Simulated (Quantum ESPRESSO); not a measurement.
## LiF: pressure against volume, fitted and tested on a withheld row

System: LiF, 1 Li and 1 F in the cell, space group Fm-3m. From the study “LiF (Fm-3m): phonons against volume”.

Method: DFT LDA, scalar-relativistic, plane waves, GBRV ultrasoft pseudopotentials (Quantum ESPRESSO 7.5). Settings shared by all rows: cutoff 45 Ry, 12×12×12 k-mesh, fixed occupations, SCF threshold 1.00e-12 Ry. The q-mesh is coarse, and the expansion can converge slowly with it.

Each row is one run; the cell is scaled evenly and the fractional positions agree within 0.0002.

Computed values, one withheld (times on 8 MPI ranks of Arm Neoverse V2, shared host):

```
volume (Å³/atom)  pressure (GPa)   time
          7.2586           2.814  1.3 s
          7.3709           1.347  1.3 s
          7.4831          -0.010  1.3 s
          7.5954          -1.262  1.3 s
          7.7076          -2.420  1.3 s
          7.8573               ?  1.3 s
```

**Question.** What pressure should the row at volume = 7.8573 Å³/atom hold? Fit a suitable law to the other rows.

**Law.** The bulk modulus is B = −dP/d ln V, and it changes with volume, so the pressure is fitted as a parabola in u = ln(V/7.5954). In symbols, P = c0 + c1 u + c2 u², with pressure in GPa.

**Fit.** Least squares on 5 rows gives c0 = -1.26406, c1 = -81.4879 and c2 = 185.483.

```
volume (Å³/atom)          u  computed      fit  computed − fit
          7.2586  -0.045356     2.814   2.8135          0.0005
          7.3709  -0.030003     1.347   1.3478         -0.0008
          7.4831  -0.014896    -0.010  -0.0091         -0.0009
          7.5954          0    -1.262  -1.2641          0.0021
          7.7076   0.014664    -2.420  -2.4191         -0.0009
```

At V = 7.5954, where u = 0, the slope gives B = −dP/d ln V = 81.5 GPa. The fit crosses zero pressure at u = -0.015, V = 7.482 Å³/atom.

**Prediction.** At volume = 7.8573 Å³/atom, u = 0.0339, so the law predicts -3.8134 GPa. The computed value is -3.829 GPa, 0.0156 below the prediction (0.4 % of it). The row lies beyond the fitted rows, so this is an extrapolation. The miss is 13 times the rms residual of the fit, 0.0012.

[Logs are printed without paths, hosts, clocks, repeated set-up lines and the standing remarks that a program may print on its own settings, such as how far it seeks lower states.]

[Hosts, paths, dates, database ids (printed as entryN), source tags and the programs' standing remarks are cut or masked in the printed files.]

[A step with changed settings may run another functional than the one named; its input shows which.]
